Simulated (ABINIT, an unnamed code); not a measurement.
## A GW chain in ABINIT: KIO3 (R3c)

Wanted: ground state, empty states, screening and self-energy for KIO3 (R3c).

Main program and level: ABINIT 10.8.3; PBEsol and many-body steps on it, plane waves.

### 1. The starting structure

Symmetry: R3c, No. 161, trigonal system. The conventional cell has a = 6.281 Å, b = 6.281 Å, c = 15.409 Å, α = 90.00°, β = 90.00°, γ = 120.00°. Nearest to K lie 12 O at 2.83 to 3.53 Å. Nearest to I lie 3 O at 1.82 Å. O has 2 I at 1.82 to 2.71 Å and 4 K at 2.83 to 3.53 Å nearest. Farther neighbours and most contacts between anions are not listed.

The cell and positions are those that the Materials Project relaxed with its own functionals (PBE, PBE+U or r2SCAN), kept fixed. Spin-orbit coupling is left out unless a step names it.

### 2. Ground state

This step: ABINIT 10.8.3; DFT, PBEsol, plane waves, norm-conserving pseudopotentials.

The ground-state density comes first.

run.abi

```
acell 3*1.0 Angstrom
rprim 
  3.140576631896 1.813212763813 5.136469555108
  -3.140576631896 1.813212763813 5.136469555108
  0.000000000000 -3.626425527694 5.136469555084
ntypat 3
znucl 19 53 8
natom 10
typat 1 1 2 2 3 3 3 3 3 3
xred 
  0.245790140000 0.245790140000 0.245790140000
  0.745790140000 0.745790140000 0.745790140000
  0.995903270000 0.995903270000 0.995903270000
  0.495903270000 0.495903270000 0.495903270000
  0.227187760000 0.740064830000 0.853433150000
  0.853433150000 0.227187760000 0.740064830000
  0.740064830000 0.853433150000 0.227187760000
  0.727187760000 0.353433150000 0.240064830000
  0.240064830000 0.727187760000 0.353433150000
  0.353433150000 0.240064830000 0.727187760000
pp_dirpath "pseudos"
pseudos "K.upf, I.upf, O.upf"
ecut 36
ngkpt 4 4 4
nshiftk 1
shiftk 0 0 0
kptopt 1
chksymbreak 0
nband 43
occopt 1
tolvrs 1e-10
nstep 60
prtwf 0
optforces 0
optstress 0
indata_prefix "in"
outdata_prefix "out"
tmpdata_prefix "tmp"
```

On the command line:

```
> OMP_NUM_THREADS=1 mpirun -n 4 abinit run.abi > log
```

Numbers of over 12 decimals in the logs are rounded to 6 here.

What it wrote:

```text
.Version 10.8.3 of ABINIT. v10.8.2 released Aug 2026.

 Symmetries : space group R3 c (#161); Bravais hR (rhombohedral)
================================================================================
 Values of the parameters that define the memory need of the present run
     intxc =       0    ionmov =       0      iscf =       7    lmnmax =       6
     lnmax =       6     mgfft =      72  mpssoang =       3    mqgrid =    3001
     natom =      10  nloc_mem =       1    nspden =       1   nspinor =       1
    nsppol =       1      nsym =       6    n1xccc =    2501    ntypat =       3
    occopt =       1   xclevel =       2
-    mband =          43        mffmem =           1         mkmem =           4
       mpw =       12232          nfft =      373248          nkpt =          13
================================================================================
  Rough estimation (10% accuracy) of disk space for files :
================================================================================

--------------------------------------------------------------------------------
------------- Echo of variables that govern the present computation ------------
--------------------------------------------------------------------------------
 -outvars: echo values of preprocessed input variables --------
            acell      1.8897261259E+00  1.8897261259E+00  1.8897261259E+00 Bohr

      chksymbreak           0
             ecut      3.60000000E+01 Hartree
-          fftalg         312

              ixc     -116133
              kpt      0.00000000E+00  0.00000000E+00  0.00000000E+00
                       2.50000000E-01  0.00000000E+00  0.00000000E+00
                       5.00000000E-01  0.00000000E+00  0.00000000E+00
                       2.50000000E-01  2.50000000E-01  0.00000000E+00
                       5.00000000E-01  2.50000000E-01  0.00000000E+00
                      -2.50000000E-01  2.50000000E-01  0.00000000E+00
                       5.00000000E-01  5.00000000E-01  0.00000000E+00
                       2.50000000E-01  2.50000000E-01  2.50000000E-01
                       5.00000000E-01  2.50000000E-01  2.50000000E-01
                      -2.50000000E-01  2.50000000E-01  2.50000000E-01
                       5.00000000E-01  5.00000000E-01  2.50000000E-01
[...]
kptrlatt        4    0    0      0    4    0      0    0    4
          kptrlen      4.74786377E+01
P           mkmem           4
            natom          10
            nband          43
            ngfft          72      72      72
             nkpt          13
            nstep          60
             nsym           6
           ntypat           3
              occ      2.000000  2.000000  2.000000  2.000000  2.000000  2.000000
                       2.000000  2.000000  2.000000  2.000000  2.000000  2.000000
                       2.000000  2.000000  2.000000  2.000000  2.000000  2.000000
                       2.000000  2.000000  2.000000  2.000000  2.000000  2.000000
                       2.000000  2.000000  2.000000  2.000000  2.000000  2.000000
                       2.000000  2.000000  2.000000  2.000000  0.000000  0.000000
                       0.000000  0.000000  0.000000  0.000000  0.000000  0.000000
                       0.000000
        optforces           0
        optstress           0
            prtwf           0
            rprim      3.1405766319E+00  1.8132127638E+00  5.1364695551E+00
[...]
spgroup         161

           tolvrs      1.00000000E-10

             xred      2.4579014000E-01  2.4579014000E-01  2.4579014000E-01
[...]
znucl       19.00000   53.00000    8.00000

================================================================================

 chkinp: Checking input parameters for consistency.

================================================================================
== DATASET  1 ==================================================================
-   mpi_nproc: 4, omp_nthreads: 1 (-1 if OMP is not activated)

--- !DatasetInfo
iteration_state: {dtset: 1, }
dimensions: {natom: 10, nkpt: 13, mband: 43, nsppol: 1, nspinor: 1, nspden: 1, mpw: 12232, }
cutoff_energies: {ecut:  36.0, pawecutdg:  -1.0, }
electrons: {nelect:   6.80000000E+01, charge:   0.00000000E+00, occopt:   1.00000000E+00, tsmear:   1.00000000E-02, }

 Real(R)+Recip(G) space primitive vectors, cartesian coordinates (Bohr,Bohr^-1):
 R(1)=  5.9348297  3.4264755  9.7065207  G(1)=  0.0842484  0.0486408  0.0343412
 R(2)= -5.9348297  3.4264755  9.7065207  G(2)= -0.0842484  0.0486408  0.0343412
 R(3)=  0.0000000 -6.8529511  9.7065207  G(3)=  0.0000000 -0.0972817  0.0343412
 Unit cell volume ucvol=  1.1843246E+03 bohr^3
 Angles (23,13,12)=  5.99318703E+01  5.99318703E+01  5.99318703E+01 degrees

 getcut: wavevector=  0.0000  0.0000  0.0000  ngfft=  72  72  72
         ecut(hartree)=     36.000   => boxcut(ratio)=   2.24352

 getcut : COMMENT -
  Note that boxcut > 2.2 ; recall that boxcut=Gcut(box)/Gcut(sphere) = 2
  is sufficient for exact treatment of convolution.
  Such a large boxcut is a waste : you could raise ecut
  e.g. ecut=   45.300614 Hartrees makes boxcut=2

--- Pseudopotential description ------------------------------------------------
- K Generated using ONCVPSP code by D. R. Hamann
[...]
-  8.00000   6.00000  180301                  znucl, zion, pspdat
12 -116133 2 -1 936                           pspcod,pspxc,lmax,lloc,mmax
     nproj     2     2     1
  pspatm : epsatm=    6.22910120
         --- l  ekb(1:nproj) -->
[...]
2   -1.335834
 pspatm: atomic psp has been read  and splines computed

   6.14104378E+03                                ecore*ucvol(ha*bohr**3)
--------------------------------------------------------------------------------

_setup2: Arith. and geom. avg. npw (full set) are   12219.609   12219.591

================================================================================

--- !BeginCycle
iteration_state: {dtset: 1, }
solver: {iscf: 7, nstep: 60, nline: 4, wfoptalg: 0, }
tolerances: {tolvrs: 1.00E-10, }

     iter   Etot(hartree)      deltaE(h)  residm     vres2
 ETOT  1  -183.59667789863    -1.836E+02 9.432E-02 5.249E+03
 ETOT  2  -183.44892353944     1.478E-01 1.416E-02 5.520E+03
 ETOT  3  -184.61568878236    -1.167E+00 2.895E-02 1.426E+02
 ETOT  4  -184.64252458647    -2.684E-02 7.661E-03 1.660E+00
 ETOT  5  -184.64267870871    -1.541E-04 7.200E-03 1.744E-01
 ETOT  6  -184.64268735834    -8.650E-06 4.821E-03 2.505E-02
 ETOT  7  -184.64268971104    -2.353E-06 2.066E-03 1.665E-03
 ETOT  8  -184.64268990474    -1.937E-07 1.416E-03 4.371E-05
 ETOT  9  -184.64268990680    -2.067E-09 1.044E-03 2.185E-06
 ETOT 10  -184.64268990696    -1.581E-10 8.904E-04 1.935E-07
 ETOT 11  -184.64268990697    -5.514E-12 4.887E-04 8.609E-09
 ETOT 12  -184.64268990697    -6.821E-13 3.583E-04 5.515E-10
 ETOT 13  -184.64268990697    -3.837E-12 2.322E-04 7.569E-11

 At SCF step   13       vres2   =  7.57E-11 < tolvrs=  1.00E-10 =>converged.

--- !ResultsGS
iteration_state: {dtset: 1, }
comment   : Summary of ground state results
lattice_vectors:
- [  5.9348297,   3.4264755,   9.7065207, ]
- [ -5.9348297,   3.4264755,   9.7065207, ]
- [  0.0000000,  -6.8529511,   9.7065207, ]
lattice_lengths: [  11.88190,   11.88190,   11.88190, ]
lattice_angles: [ 59.932,  59.932,  59.932, ] # degrees, (23, 13, 12)
lattice_volume:   1.1843246E+03
convergence: {deltae: -3.837E-12, res2:  7.569E-11, residm:  2.322E-04, diffor:  0.000E+00, }
etotal    :  -1.84642690E+02
entropy   :   0.00000000E+00
fermie    :   8.06867308E-02
cartesian_stress_tensor: null
pressure_GPa: null
xred      :
- [  2.4579E-01,   2.4579E-01,   2.4579E-01,  K]
- [  7.4579E-01,   7.4579E-01,   7.4579E-01,  K]
- [  9.9590E-01,   9.9590E-01,   9.9590E-01,  I]
- [  4.9590E-01,   4.9590E-01,   4.9590E-01,  I]
- [  2.2719E-01,   7.4006E-01,   8.5343E-01,  O]
- [  8.5343E-01,   2.2719E-01,   7.4006E-01,  O]
- [  7.4006E-01,   8.5343E-01,   2.2719E-01,  O]
- [  7.2719E-01,   3.5343E-01,   2.4006E-01,  O]
- [  2.4006E-01,   7.2719E-01,   3.5343E-01,  O]
- [  3.5343E-01,   2.4006E-01,   7.2719E-01,  O]
cartesian_forces: null
force_length_stats: {min: null, max: null, mean: null, }

 Integrated electronic density in atomic spheres:
 ------------------------------------------------
 Atom  Sphere_radius  Integrated_density
[...]
================================================================================

 ----iterations are completed or convergence reached----

 Mean square residual over all n,k,spin=   20.265E-07; max=  23.220E-05
 reduced coordinates (array xred) for   10 atoms
[...]
0.740064830000      0.853433150000      0.227187760000
       0.727187760000      0.353433150000      0.240064830000
       0.240064830000      0.727187760000      0.353433150000
       0.353433150000      0.240064830000      0.727187760000
 rms dE/dt=  0.0000E+00; max dE/dt=  0.0000E+00; dE/dt below (all hartree)
    1       0.000000000000      0.000000000000      0.000000000000
    2       0.000000000000      0.000000000000      0.000000000000
    3       0.000000000000      0.000000000000      0.000000000000
    4       0.000000000000      0.000000000000      0.000000000000
    5       0.000000000000      0.000000000000      0.000000000000
    6       0.000000000000      0.000000000000      0.000000000000
    7       0.000000000000      0.000000000000      0.000000000000
    8       0.000000000000      0.000000000000      0.000000000000
    9       0.000000000000      0.000000000000      0.000000000000
   10       0.000000000000      0.000000000000      0.000000000000

 cartesian coordinates (angstrom) at end:
[...]
6      1.966772    -0.724394     9.351897
    7     -0.356042     2.065471     9.351897
    8      1.173805     1.088818     6.783662
    9     -1.529847     0.472136     6.783662
   10      0.356042    -1.560954     6.783662
 length scales=  1.889726125908  1.889726125908  1.889726125908 bohr
              =  1.000000000000  1.000000000000  1.000000000000 angstroms
 prteigrs : about to open file out_EIG
 Fermi (or HOMO) energy (hartree) =   0.08069   Average Vxc (hartree)=  -0.34404
 Eigenvalues (hartree) for nkpt=  13  k points:
 kpt#   1, nband= 43, wtk=  0.01563, kpt=  0.0000  0.0000  0.0000 (reduced coord)
  -0.93655   -0.93609   -0.66212   -0.64249   -0.55707   -0.55707   -0.54494   -0.54494
  -0.35383   -0.33455   -0.33455   -0.33377   -0.33313   -0.33158   -0.33158   -0.26272
  -0.14782   -0.14782   -0.13797   -0.06616   -0.06485   -0.06485   -0.01356   -0.01356
   0.02172    0.02172    0.03447    0.03447    0.03499    0.03710    0.04656    0.04656
   0.05965    0.08069    0.18390    0.18390    0.24167    0.28041    0.33071    0.33071
   0.36095    0.37097    0.37097
 prteigrs : prtvol=0 or 1, do not print more k-points.

--- !EnergyTerms
iteration_state     : {dtset: 1, }
comment             : Components of total free energy in Hartree
kinetic             :  9.27792100127415E+01
hartree             :  4.58369677280371E+01
xc                  : -4.53567795550077E+01
Ewald energy        : -1.28155108052353E+02
psp_core            :  5.18527101760574E+00
local_psp           : -1.52235936731366E+02
non_local_psp       : -2.69631432663049E+00
total_energy        : -1.84642689906972E+02
total_energy_eV     : -5.02438355255552E+03
band_energy         : -1.65621031353395E+01

== END DATASET(S) ==============================================================
================================================================================

 -outvars: echo values of variables after computation  --------
           etotal     -1.8464268991E+02
            nband          43
             nkpt          13
          spgroup         161
 [... the other variables as echoed above ...]

 Calculation completed.
```

Wall time 2.7 min (4 MPI ranks of Intel Xeon Platinum 8559C (Emerald Rapids), shared host); peak memory 0.73 GiB; 11 min of CPU time.

Numbers from this step:

```
total energy               : -5024.3836 eV
gap                        : 2.808 eV
k of the valence top       : 0, 0, 0
k of the conduction bottom : 0, 0, 0
least direct gap           : 2.808 eV
```

The gap is direct, at Γ.

(Continued in part 2 of 3.)

[Paths, hosts, dates, memory and timing lines, banners, echoed tables and standing remarks are left out of the program output.]

[Logs are printed without paths, hosts, clocks, repeated set-up lines and the standing remarks that a program may print on its own settings, such as how far it seeks lower states.]

[Runs of the session that timed out or met a known fault of the program may be left out.]

[Hosts, paths, dates, database ids (printed as entryN), source tags and the programs' standing remarks are cut or masked in the printed files.]

[G0W0 gaps are taken among the corrected bands and points alone; a level outside them can change the order at an edge.]

[Where the unnamed code stands beside ABINIT at settings called matched, ABINIT's density can come from a denser mesh and the files from another edition; pairs whose starting gaps differed by over 0.03 eV were left out, so agreement reads better than it is.]
